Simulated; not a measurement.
# Charge state 0 of H_O in SiO2 (P3_121)

Wanted: the geometry of H_O at charge 0 in SiO2 (P3_121), and the states that it brings. We take a cell of 72 host atoms with 1 O taken out and 1 H put in.

Method: plane-wave PAW DFT, r2SCAN; relaxation and single points of a defect supercell.

## 1. Starting point

The cell holds 72 atoms: 24 Si, 47 O and 1 H. Its edges and angles: a = 9.842 Å, b = 9.842 Å, c = 10.833 Å, α = 90.0°, β = 90.0°, γ = 120.0°. It derives from SiO2 (space group P3_121). Nearest the centre at fractional (0.293, 0.428, 0.559): H14 at 0.00 Å, Si10 at 1.61 Å, Si30 at 1.62 Å, O16 at 2.62 Å, O34 at 2.62 Å, O9 at 2.62 Å, O35 at 2.64 Å, O4 at 2.65 Å.

The host's dielectric constants go in as inputs: (2.49, 2.49, 2.52) for the electrons alone, (4.64, 4.64, 4.86) with the ions, computed on the host (DFPT, PBEsol, on the r2SCAN cell), and a cell off the functional's own equilibrium shifts the ionic part.

The cell's shortest repeat is 9.8 Å.

The run is spin-polarised, with the moment locked to 1 μB.

## 2. Relaxing the atoms, r2SCAN

Each atom starts 0.05 Å or so off its site in a random direction. Forces are taken at one point at (¼, ¼, ¼). The electron count is odd, so at least one spin is unpaired; this run locks the moment at 1 μB.

Input file q0_M1.relax/input.yaml:

```yaml
crystal:
  lattice:
    - [9.84220413, 0.0, 0.0]
    - [-4.92110207, 8.52359881, 0.0]
    - [0.0, 0.0, 10.83306953]
  atoms:
    - { symbol: Si, position: [0.26551436, 0.26551436, 0.0] }
    - { symbol: Si, position: [0.0, 0.23448564, 0.33333333] }
    - { symbol: Si, position: [0.23448564, 0.0, 0.16666667] }
    - { symbol: O, position: [0.13451903, 0.2066065, 0.39229212] }
    - { symbol: O, position: [0.2933935, 0.42791253, 0.05895878] }
    - { symbol: O, position: [0.07208747, 0.36548097, 0.22562545] }
    - { symbol: O, position: [0.2066065, 0.13451903, 0.10770788] }
    - { symbol: O, position: [0.36548097, 0.07208747, 0.27437455] }
    - { symbol: O, position: [0.42791253, 0.2933935, 0.44104122] }
    - { symbol: Si, position: [0.26551436, 0.26551436, 0.5] }
    - { symbol: Si, position: [0.0, 0.23448564, 0.83333333] }
    - { symbol: Si, position: [0.23448564, 0.0, 0.66666667] }
    - { symbol: O, position: [0.13451903, 0.2066065, 0.89229212] }
    - { symbol: H, position: [0.2933935, 0.42791253, 0.55895878] }
    - { symbol: O, position: [0.07208747, 0.36548097, 0.72562545] }
    - { symbol: O, position: [0.2066065, 0.13451903, 0.60770788] }
    - { symbol: O, position: [0.36548097, 0.07208747, 0.77437455] }
    - { symbol: O, position: [0.42791253, 0.2933935, 0.94104122] }
    - { symbol: Si, position: [0.26551436, 0.76551436, 0.0] }
    - { symbol: Si, position: [0.0, 0.73448564, 0.33333333] }
    - { symbol: Si, position: [0.23448564, 0.5, 0.16666667] }
    - { symbol: O, position: [0.13451903, 0.7066065, 0.39229212] }
    - { symbol: O, position: [0.2933935, 0.92791253, 0.05895878] }
    - { symbol: O, position: [0.07208747, 0.86548097, 0.22562545] }
    - { symbol: O, position: [0.2066065, 0.63451903, 0.10770788] }
    - { symbol: O, position: [0.36548097, 0.57208747, 0.27437455] }
    - { symbol: O, position: [0.42791253, 0.7933935, 0.44104122] }
    - { symbol: Si, position: [0.26551436, 0.76551436, 0.5] }
    - { symbol: Si, position: [0.0, 0.73448564, 0.83333333] }
    - { symbol: Si, position: [0.23448564, 0.5, 0.66666667] }
    - { symbol: O, position: [0.13451903, 0.7066065, 0.89229212] }
    - { symbol: O, position: [0.2933935, 0.92791253, 0.55895878] }
    - { symbol: O, position: [0.07208747, 0.86548097, 0.72562545] }
    - { symbol: O, position: [0.2066065, 0.63451903, 0.60770788] }
    - { symbol: O, position: [0.36548097, 0.57208747, 0.77437455] }
    - { symbol: O, position: [0.42791253, 0.7933935, 0.94104122] }
    - { symbol: Si, position: [0.76551436, 0.26551436, 0.0] }
    - { symbol: Si, position: [0.5, 0.23448564, 0.33333333] }
    - { symbol: Si, position: [0.73448564, 0.0, 0.16666667] }
    - { symbol: O, position: [0.63451903, 0.2066065, 0.39229212] }
    - { symbol: O, position: [0.7933935, 0.42791253, 0.05895878] }
    - { symbol: O, position: [0.57208747, 0.36548097, 0.22562545] }
    - { symbol: O, position: [0.7066065, 0.13451903, 0.10770788] }
    - { symbol: O, position: [0.86548097, 0.07208747, 0.27437455] }
    - { symbol: O, position: [0.92791253, 0.2933935, 0.44104122] }
    - { symbol: Si, position: [0.76551436, 0.26551436, 0.5] }
    - { symbol: Si, position: [0.5, 0.23448564, 0.83333333] }
    - { symbol: Si, position: [0.73448564, 0.0, 0.66666667] }
    - { symbol: O, position: [0.63451903, 0.2066065, 0.89229212] }
    - { symbol: O, position: [0.7933935, 0.42791253, 0.55895878] }
    - { symbol: O, position: [0.57208747, 0.36548097, 0.72562545] }
    - { symbol: O, position: [0.7066065, 0.13451903, 0.60770788] }
    - { symbol: O, position: [0.86548097, 0.07208747, 0.77437455] }
    - { symbol: O, position: [0.92791253, 0.2933935, 0.94104122] }
    - { symbol: Si, position: [0.76551436, 0.76551436, 0.0] }
    - { symbol: Si, position: [0.5, 0.73448564, 0.33333333] }
    - { symbol: Si, position: [0.73448564, 0.5, 0.16666667] }
    - { symbol: O, position: [0.63451903, 0.7066065, 0.39229212] }
    - { symbol: O, position: [0.7933935, 0.92791253, 0.05895878] }
    - { symbol: O, position: [0.57208747, 0.86548097, 0.22562545] }
    - { symbol: O, position: [0.7066065, 0.63451903, 0.10770788] }
    - { symbol: O, position: [0.86548097, 0.57208747, 0.27437455] }
    - { symbol: O, position: [0.92791253, 0.7933935, 0.44104122] }
    - { symbol: Si, position: [0.76551436, 0.76551436, 0.5] }
    - { symbol: Si, position: [0.5, 0.73448564, 0.83333333] }
    - { symbol: Si, position: [0.73448564, 0.5, 0.66666667] }
    - { symbol: O, position: [0.63451903, 0.7066065, 0.89229212] }
    - { symbol: O, position: [0.7933935, 0.92791253, 0.55895878] }
    - { symbol: O, position: [0.57208747, 0.86548097, 0.72562545] }
    - { symbol: O, position: [0.7066065, 0.63451903, 0.60770788] }
    - { symbol: O, position: [0.86548097, 0.57208747, 0.77437455] }
    - { symbol: O, position: [0.92791253, 0.7933935, 0.94104122] }
  host:
    repeats: [2, 2, 2]
    atoms:
      - { symbol: Si, position: [0.53102872, 0.53102872, 0.0] }
      - { symbol: Si, position: [0.0, 0.46897128, 0.66666667] }
      # ... 7 more atoms of the perfect host
basis:
  ecutwfc: 500
  xc_grid: 2
hamiltonian:
  xc: r2scan
  pseudopotentials: { kind: paw, paw: { folder: soft_1 } }
kpoints:
  mp_grid: { grid: [1, 1, 1], shift: [0.25, 0.25, 0.25] }
magnetization:
  spin_polarized: true
  initial_magnetization: 1
  spin_locking: { lock_magnetization: hard }
scf:
  occupations: { method: fixed }
  max_iter: 60
output:
  forces: true
  charged_corrections:
    epsilon: [2.49, 2.49, 2.52]
    static_epsilon: [4.64, 4.64, 4.86]
    defect_position: [0.293394, 0.427913, 0.558959]
relax:
  f_tol: 0.02
  max_steps: 80
  random_displacement: { amplitude: 0.05, seed: 5508 }
checkpoint:
  write: "../q0_M1.relax.run"
  compress: false
  write_wavefunctions: true
  write_every: 100000
```

Launch:

```sh
$ dft run input.yaml --threads 8 --pin off --max-ram 22609MiB --backend cpu --events-out ev --progress --plain --runs-dir out
```

Numbers of over 12 decimals in the logs are rounded to 6 here.

Log:

```text
[... repeated set-up lines and file paths are left out, and long positions are rounded to six places ...]
Warning: This run holds its total moment fixed (magnetization.spin_locking.lock_magnetization: hard) and mixes its density by anderson or broyden (scf.mixing.algorithm, typed or taken by auto). [...]
Engine: dft, aarch64-unknown-linux-gnu
Pseudopotentials: kind: paw
Pseudopotential: Si, paw, valence charge 4, recommended cutoff 500 eV (meta_gga), soft_1/Si.paw
Pseudopotential: O, paw, valence charge 6, recommended cutoff 500 eV (meta_gga), soft_1/O.paw
Pseudopotential: H, paw, valence charge 1, recommended cutoff 500 eV (meta_gga), soft_1/H.paw
Functional definition: r2SCAN
  parameter k0 = 0.174
  parameter k1 = 0.065
  parameter a1 = 4.9479
  exchange = r2scan_x(k0 = k0, k1 = k1, a1 = a1)
  correlation = r2scan_c
Crystal: 72 atoms, lattice volume = 908.797 Å³
Basis set: ecut = 500 eV, 23025 PW (Γ), exchange–correlation on 144×144×160 points (8 copies of the dense FFT grid, shifted against one another)
Bands: 262, of which v1, the nominal top of the filled ones, is band 190 counted from 1 (189 counted from 0)
Symmetry: 1 space group operations
k-points: 1
Non-local potential: Si, projectors of the file, l = 0: 2, l = 1: 2, l = 2: 1
Non-local potential: O, projectors of the file, l = 0: 2, l = 1: 2, l = 2: 1
Non-local potential: H, projectors of the file, l = 0: 2, l = 1: 1
PAW form: soft (Blöchl's): semilocal exchange-correlation on the pseudo side does not see the compensation charge
PAW frozen core: Si, regenerated for the run's functional (the file was generated under x = pbe(κ = 0.804, μ = 0.219515), c = pbe(β = 0.066725))
PAW frozen core: O, regenerated for the run's functional (the file was generated under x = pbe(κ = 0.804, μ = 0.219515), c = pbe(β = 0.066725))
PAW one-centre angular grid: Si, 302 points (default); XC on 160 Gauss nodes
PAW one-centre angular grid: O, 302 points (default); XC on 160 Gauss nodes
PAW one-centre angular grid: H, 302 points (default); XC on 160 Gauss nodes
Initial density: superposition of atomic densities (chi_scale 0.1, normalization cell, long waves kept (reshape's long-wave potential 0.27 eV rms))
Starting moments: Σ|m| = 1 μB on 72 of 72 sites
Initial wavefunctions: pseudopotential atomic-orbital guess
Functional: x = r2scan, c = r2scan; τ floored in thin density (d = 2e-4 eV/Å³)
SCF iter   1: F=—  HF=-42190.177902 eV  |F-HF|=—  |Δ(HF+E_count)|=         —  Δρ=6.51e-2 (↑6.43e-2 ↓6.51e-2)  dr2=1.39e2  dr2_τ=4.01e0  dr2_m=1.59e-1  M=1.000 μB ∫|m|=1.044 μB  β_m=1.20  ethr=3.10e-3  ⟨swp⟩=6.0  Hψ=1730  notcnv=0  defer=138
preconditioner: auto → Resta (q_TF=auto, 2.358 Å⁻¹)  ε∞=2.9  [insulator: Δε(μ)=2.488 eV  Ē_g=15.173 eV  n_scr=212 (ndim 8)  ℏωp=20.8 eV  f_vac=0.003  ε∞_Penn≈2.9]
spin=Collinear: Resta preconditioning applied to the charge; magnetization (m = ρ↑ − ρ↓) channel mixes plain (no charge-response kernel on spin).
SCF iter   2: F=—  HF=-42163.716577 eV  |F-HF|=—  |Δ(HF+E_count)|=    2.65e1  Δρ=3.24e-2 (↑3.24e-2 ↓3.23e-2)  dr2=3.64e1  dr2_τ=4.08e-1  dr2_m=3.72e-3  M=1.000 μB ∫|m|=1.120 μB  β_m=1.20  ethr=3.10e-3  ⟨swp⟩=3.5  Hψ=938  notcnv=0  defer=140  κ⁻¹=1.0e0(r=1)
SCF iter   3: F=—  HF=-42160.927592 eV  |F-HF|=—  |Δ(HF+E_count)|=    2.79e0  Δρ=1.63e-2 (↑1.63e-2 ↓1.63e-2)  dr2=5.09e0  dr2_τ=8.58e-2  dr2_m=2.87e-3  M=1.000 μB ∫|m|=1.127 μB  β_m=1.20  ethr=3.10e-3  ⟨swp⟩=3.0  Hψ=844  notcnv=0  defer=140  κ⁻¹=5.1e-2(r=2)
SCF iter   4: F=—  HF=-42161.479584 eV  |F-HF|=—  |Δ(HF+E_count)|=   5.52e-1  Δρ=9.98e-3 (↑9.95e-3 ↓9.98e-3)  dr2=1.63e0  dr2_τ=3.64e-2  dr2_m=1.07e-3  M=1.000 μB ∫|m|=1.113 μB  β_m=1.20  ethr=1.34e-3  ⟨swp⟩=2.5  Hψ=476  notcnv=0  defer=141  κ⁻¹=8.0e-3(r=3)
SCF iter   5: F=—  HF=-42161.734962 eV  |F-HF|=—  |Δ(HF+E_count)|=   2.55e-1  Δρ=1.31e-3 (↑1.31e-3 ↓1.30e-3)  dr2=4.50e-2  dr2_τ=1.04e-3  dr2_m=9.34e-4  M=1.000 μB ∫|m|=1.111 μB  β_m=1.20  ethr=4.29e-4  ⟨swp⟩=3.5  Hψ=758  notcnv=0  defer=141  κ⁻¹=2.9e-4(r=4)
SCF iter   6: F=—  HF=-42161.753461 eV  |F-HF|=—  |Δ(HF+E_count)|=   1.85e-2  Δρ=9.30e-4 (↑9.01e-4 ↓9.30e-4)  dr2=2.03e-2  dr2_τ=4.80e-4  dr2_m=1.64e-4  M=1.000 μB ∫|m|=1.098 μB  β_m=1.20  ethr=1.19e-5  ⟨swp⟩=3.0  Hψ=714  notcnv=0  defer=141  κ⁻¹=9.9e-5(r=5)
SCF iter   7: F=—  HF=-42161.765967 eV  |F-HF|=—  |Δ(HF+E_count)|=   1.25e-2  Δρ=3.00e-4 (↑3.00e-4 ↓2.97e-4)  dr2=1.76e-3  dr2_τ=4.23e-5  dr2_m=3.82e-5  M=1.000 μB ∫|m|=1.098 μB  β_m=1.20  ethr=5.35e-6  ⟨swp⟩=3.0  Hψ=682  notcnv=0  defer=141  κ⁻¹=1.2e-5(r=6)
SCF iter   8: F=—  HF=-42161.767993 eV  |F-HF|=—  |Δ(HF+E_count)|=   2.03e-3  Δρ=1.40e-4 (↑1.40e-4 ↓1.40e-4)  dr2=5.07e-4  dr2_τ=8.74e-6  dr2_m=1.90e-6  M=1.000 μB ∫|m|=1.096 μB  β_m=1.20  ethr=4.65e-7  ⟨swp⟩=2.0  Hψ=743  notcnv=0  defer=141  κ⁻¹=5.2e-6(r=7)
SCF iter   9: F=—  HF=-42161.768338 eV  |F-HF|=—  |Δ(HF+E_count)|=   3.46e-4  Δρ=6.59e-5 (↑6.59e-5 ↓6.21e-5)  dr2=1.02e-4  dr2_τ=2.08e-6  dr2_m=4.85e-7  M=1.000 μB ∫|m|=1.096 μB  β_m=1.20  ethr=1.34e-7  ⟨swp⟩=3.0  Hψ=888  notcnv=0  defer=141  κ⁻¹=6.8e-7(r=8)
[...]
relax step  14: F+E_penalty+E_count = -42165.25102916 eV  Δ(F+E_penalty+E_count) = -1.868e-3 eV  max|allowed force component| = 2.813e-2 eV/Å  Δτ_max = 0.0345 Å  (8 SCF iters, accepted)
relax step  15: F+E_penalty+E_count = -42165.25142266 eV  Δ(F+E_penalty+E_count) = -3.935e-4 eV  max|allowed force component| = 2.158e-2 eV/Å  Δτ_max = 0.0119 Å  (8 SCF iters, accepted)
relax step  16: F+E_penalty+E_count = -42165.25188695 eV  Δ(F+E_penalty+E_count) = -4.643e-4 eV  max|allowed force component| = 1.888e-2 eV/Å  Δτ_max = 0.0172 Å  (8 SCF iters, accepted)
relax step  17: F+E_penalty+E_count = -42165.25247430 eV  Δ(F+E_penalty+E_count) = -5.874e-4 eV  max|allowed force component| = 1.807e-2 eV/Å  Δτ_max = 0.0282 Å  (9 SCF iters, accepted)
[...]
relax step  18: F+E_penalty+E_count = -42165.25283718 eV  Δ(F+E_penalty+E_count) = -3.629e-4 eV  max|allowed force component| = 1.274e-2 eV/Å  Δτ_max = 0.0252 Å  (9 SCF iters, accepted)
NSCF: frozen V_eff on 1 k-points
the band table was solved once a step of the walk had ended and its energy, with any forces and stress, was formed, with the checks that follow a solve (2872 applications of the Hamiltonian). They found nothing against the state; [...]
iter 1 solved again at ethr=7.79e-12 eV; its pass at ethr=3.10e-3 eV (dr2=2.95e-8 eV) is discarded
SCF iter   1: F=—  HF=-42165.252837 eV  |F-HF|=—  |Δ(HF+E_count)|=         —  Δρ=1.10e-6 (↑1.08e-6 ↓1.10e-6)  dr2=2.95e-8  dr2_τ=5.03e-10  dr2_m=1.06e-10  M=1.000 μB ∫|m|=1.083 μB  β_m=1.20  ethr=7.79e-12  ⟨swp⟩=1.0  Hψ=1460  notcnv=0
SCF iter   2: F=-42165.252837 eV  HF=-42165.252837 eV  |F-HF|=2.07e-8  |Δ(HF+E_count)|=   1.43e-8  Δρ=7.96e-7 (↑7.93e-7 ↓7.96e-7)  dr2=1.73e-8  dr2_τ=2.44e-10  dr2_m=4.78e-12  M=1.000 μB ∫|m|=1.083 μB  ethr=7.79e-12  ⟨swp⟩=2.5  Hψ=912  notcnv=0
SCF 19 converged in 2 iterations: F = -42165.252837 eV  dr2 = 1.73e-8
NSCF: frozen V_eff on 1 k-points
the band table was solved once a step of the walk had ended and its energy, with any forces and stress, was formed, with the checks that follow a solve (1839 applications of the Hamiltonian). They found nothing against the state; [...]
SCF converged after 2 iterations
Stability not checked: this state was not tested for a lower state beside it, because the mixer in use, unlike msr1, does not test its closes by its own steps (another_mixer; see scf.mixing.algorithm and scf.lower_state_search)
Magnetization: 1.0000 μB (190.0000 up, 189.0000 down)
Absolute magnetization: 1.0868 μB (∫|ρ↑−ρ↓|, with the PAW one-centre terms)
Spin contamination: 0.0044 ħ² per cell (⟨S²⟩ above its minimum at these occupations)
Per-site moments (μB) at R_I (Å): [(-8.095048993306509e-6, 0.665709), (7.967377937758278e-5, 0.664795), (2.834671453324179e-5, 0.663097), [... 69 left out ...]
Free energy (F): -42165.252837 eV
Harris-Foulkes:  -42165.252837 eV  (|F-HF|=2.07e-8)
Internal energy: -42165.252837 eV  (E = F + TS)
E sigma→0 (E₀):  -42165.252837 eV
Fermi energy:    5.581840 (↑ 5.581840, ↓ 1.897482) eV
--- Per-component energies (eV) ---
  E_band       = -1924.948702
  E_kinetic    = 9240.403218
  E_local      = -23361.537779  (includes V_loc(G=0)·N_el)
  E_nonlocal   = 2940.953823
  E_hartree    = 8614.685192
  E_xc         = -4659.229442
  E_vxc        = -6132.637980  (∫ρ·V_xc dr)
  E_paw        = -20238.974349  (= ΣΔE_a)
  E_vpaw       = -2224.463653  (= ΣTr[D̂ρ^β])
  E_aug_tail   = 0.013218  (compensation charges beyond the density's cutoff)
  E_vtau       = 382.950041  (kinetic-family band-sum trace: ∫τ·v_τ [+ j·A + Jᵃ·Aᵃ] dr)
  E_ewald      = -14698.231092
  E_core_change = -3.335627  (= ΣΔE_core)
  E_smearing   = -0.000000  (= −TS)
  E_closure    = 0.000000  (closes the sum)
  Σ components = -42165.252837   (vs F -42165.252837, Δ=0.00e0)
--- Forces (eV/Å), atoms counted from 1 ---
  atom   1  Si     0.00302917     0.00092705    -0.00033012
  atom   2  Si     0.00125102    -0.00219016    -0.00220150
  [... 1 atom left out ...]
  atom   4  O      0.00650581    -0.00045118     0.00803010
  [... 4 atoms left out ...]
  atom   9  O     -0.00521031    -0.00725921    -0.00360277
  atom  10  Si     0.00572766    -0.00353245    -0.00820248
  [... 3 atoms left out ...]
  atom  14  H      0.00043731    -0.00029739    -0.00271572
  atom  15  O      0.00319241     0.00825396     0.00416740
  atom  16  O     -0.00254162     0.00286304     0.00428249
  [... 9 atoms left out ...]
  atom  26  O      0.00305527    -0.00928721     0.00709929
  [... 3 atoms left out ...]
  atom  30  Si    -0.00111463     0.00800055     0.00295348
  [... 3 atoms left out ...]
  atom  34  O      0.00236274    -0.00871620     0.00036084
  atom  35  O     -0.00196425    -0.01018507    -0.00324998
  [... 37 atoms left out ...]
  max |Σ_I F_I| component: 1.90e-3 eV/Å
--- Band table (eV) ---
  k-point 0 ↑: bands = ["-18.2401", "-18.1031", "-18.0727", "-18.0131", [... 254 left out ...] "14.7966", "14.8450", "14.8642", "14.9700"]
  k-point 0 ↓: bands = ["-18.2363", "-18.0986", "-18.0702", "-18.0091", [... 254 left out ...] "14.8270", "14.8711", "14.9078", "15.0116"]
--- Relaxed structure (18 steps of the walk, 16 accepted, 0 SCFs on fresh bases) ---
  F+E_penalty+E_count = -42165.25283718 eV   max|allowed force component| = 1.274e-2 eV/Å
  atoms:
    - { symbol: Si, position: [0.269226, 0.270280, -7.478291197493603e-5] }
    - { symbol: Si, position: [0.003898, 0.230455, 0.331986] }
    [... 1 atom left out ...]
    - { symbol: O, position: [0.140261, 0.199241, 0.383283] }
    [... 4 atoms left out ...]
    - { symbol: O, position: [0.433076, 0.267418, 0.440495] }
    - { symbol: Si, position: [0.274764, 0.259331, 0.489551] }
    [... 3 atoms left out ...]
    - { symbol: H, position: [0.315252, 0.417937, 0.529517] }
    - { symbol: O, position: [0.060292, 0.373547, 0.735118] }
    - { symbol: O, position: [0.207779, 0.142905, 0.608412] }
    [... 9 atoms left out ...]
    - { symbol: O, position: [0.359467, 0.572939, 0.277175] }
    [... 3 atoms left out ...]
    - { symbol: Si, position: [0.222512, 0.512084, 0.675266] }
    [... 3 atoms left out ...]
    - { symbol: O, position: [0.194073, 0.650706, 0.620270] }
    - { symbol: O, position: [0.354667, 0.578146, 0.784446] }
    [... 37 atoms left out ...]
```

It took 5.9 min on 8 threads of Arm Neoverse V2, shared host; peak memory 3.6 GiB; 45 min of CPU time.

Step by step:

```
step  energy less that of the first step (eV)  largest force component (eV/Å)
   1                                   0.0000                          4.0178
   2                                  -2.1226                          2.4231
   3                                  -3.3043                          0.8440
   4                                  -3.3693                          0.3617
   5                                  -3.3895                          0.1189
   6                                  -3.4033                          0.1948
   7                                  -3.4186                          0.1910
   8                                  -3.4356                          1.0160
   9                                  -3.4583                          0.2602
  10                                  -3.4629                          0.3018
  11                                  -3.4609                          0.3186
  12                                  -3.4807                          0.1248
  13                                  -3.4806                          0.0661
  14                                  -3.4826                          0.0281
  15                                  -3.4830                          0.0216
  16                                  -3.4835                          0.0189
  17                                  -3.4840                          0.0181
  18                                  -3.4844                          0.0127
```

Relaxation steps 11, 13 were tried and not accepted.

The atoms that moved most (Å, from the sites as typed, ahead of the random displacement, the mean shift of all atoms taken out):

```
atom      dx      dy      dz  length
 H14   0.263  -0.080  -0.320   0.422
 O34  -0.205   0.143   0.135   0.284
  O9   0.177  -0.217  -0.007   0.280
Si30  -0.179   0.108   0.092   0.228
 O15  -0.157   0.074   0.102   0.201
 O40   0.174  -0.039  -0.092   0.201
Si38   0.152  -0.089  -0.062   0.187
  O8   0.138  -0.058  -0.108   0.185
```

The largest force component ends at 0.0127 eV/Å, within the tolerance of 0.02 eV/Å. The energy fell by 3.48 eV, counted from the randomly displaced start.

Neighbours of H14 at the end:

```
atom  distance (Å)
Si10         1.470
Si30         2.243
  O9         2.487
 O16         2.513
  O4         2.530
 O26         3.054
 O35         3.107
 O15         3.218
 O34         3.220
```

Among the bonds that opened: Si30–H14 1.62 to 2.24 Å.

(Continued in part 2 of 2.)

[Logs are printed without paths, hosts, clocks, repeated set-up lines and the standing remarks that a program may print on its own settings, such as how far it seeks lower states.]

[Hosts, paths, dates, database ids (printed as entryN), source tags and the programs' standing remarks are cut or masked in the printed files.]

[A defect's name tells the site on which it was built; relaxed atoms can leave that site.]

[For some hosts the program warned that the k-mesh of the response run may be too coarse for force constants and the static dielectric constant; such warnings are not shown here.]
